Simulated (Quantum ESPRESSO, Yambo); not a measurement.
An input for Yambo 5.3.0 (TlCl (Pm-3m)):

```
optics
bss
bse
em1s
dipoles
rim_cut
RandQpts= 1000000
RandGvec= 1 RL
Chimod= "HARTREE"
BSKmod= "SEX"
BSEmod= "resonant"
BSSmod= "d"
BSENGexx= 30 Ry
BSENGBlk= 4 Ry
% BSEQptR
 1 | 1 |
%
% BSEBands
 12 | 20 |
%
% BEnRange
 0 | 6 | eV
%
% BDmRange
 0.1 | 0.1 | eV
%
BEnSteps= 121
% BLongDir
 1 | 0 | 0 |
%
% BndsRnXs
 1 | 46 |
%
NGsBlkXs= 4 Ry
% LongDrXs
 1 | 1 | 1 |
%
% KfnQP_E
 1.248 | 1.0 | 1.0 |
%
WRbsWF
```

The database entry behind the starting cell differs from later determinations by our own check (0.1 to 0.3 % short, probably kX units), so it need not match the best structure at ambient conditions.

```sh
OMP_NUM_THREADS=1 mpirun -n 4 yambo -F bse12.in -J bse12 -C bse12 > bse12.log
```

The stored states that it reads are on a 6×6×6 mesh. The structure is cubic, space group Pm-3m (No. 221). Conventional cell: a = 3.834 Å, b = 3.834 Å, c = 3.834 Å, α = 90.00°, β = 90.00°, γ = 90.00°. Nearest to Tl lie 8 Cl at 3.32 Å. Cl has 8 Tl at 3.32 Å nearest. Farther neighbours and most contacts between anions are not listed.

Q: How long will it take on 4 MPI ranks of Arm Neoverse V2, shared host, and how much memory?

It took 4.3 min; on shared hardware allow 2.2 min to 8.7 min. Peak host memory was 3.1 GiB.

The kernel grows as the square of the matrix size, and full diagonalisation as its cube.

[Paths, hosts, dates, memory and timing lines, banners, echoed tables and standing remarks are left out of the program output.]

[Logs are printed without paths, hosts, clocks, repeated set-up lines and the standing remarks that a program may print on its own settings, such as how far it seeks lower states.]

[Runs of the session that timed out or met a known fault of the program may be left out.]

[Hosts, paths, dates, database ids (printed as entryN), source tags and the programs' standing remarks are cut or masked in the printed files.]

[This study's Quantum ESPRESSO runs used version 7.5.]
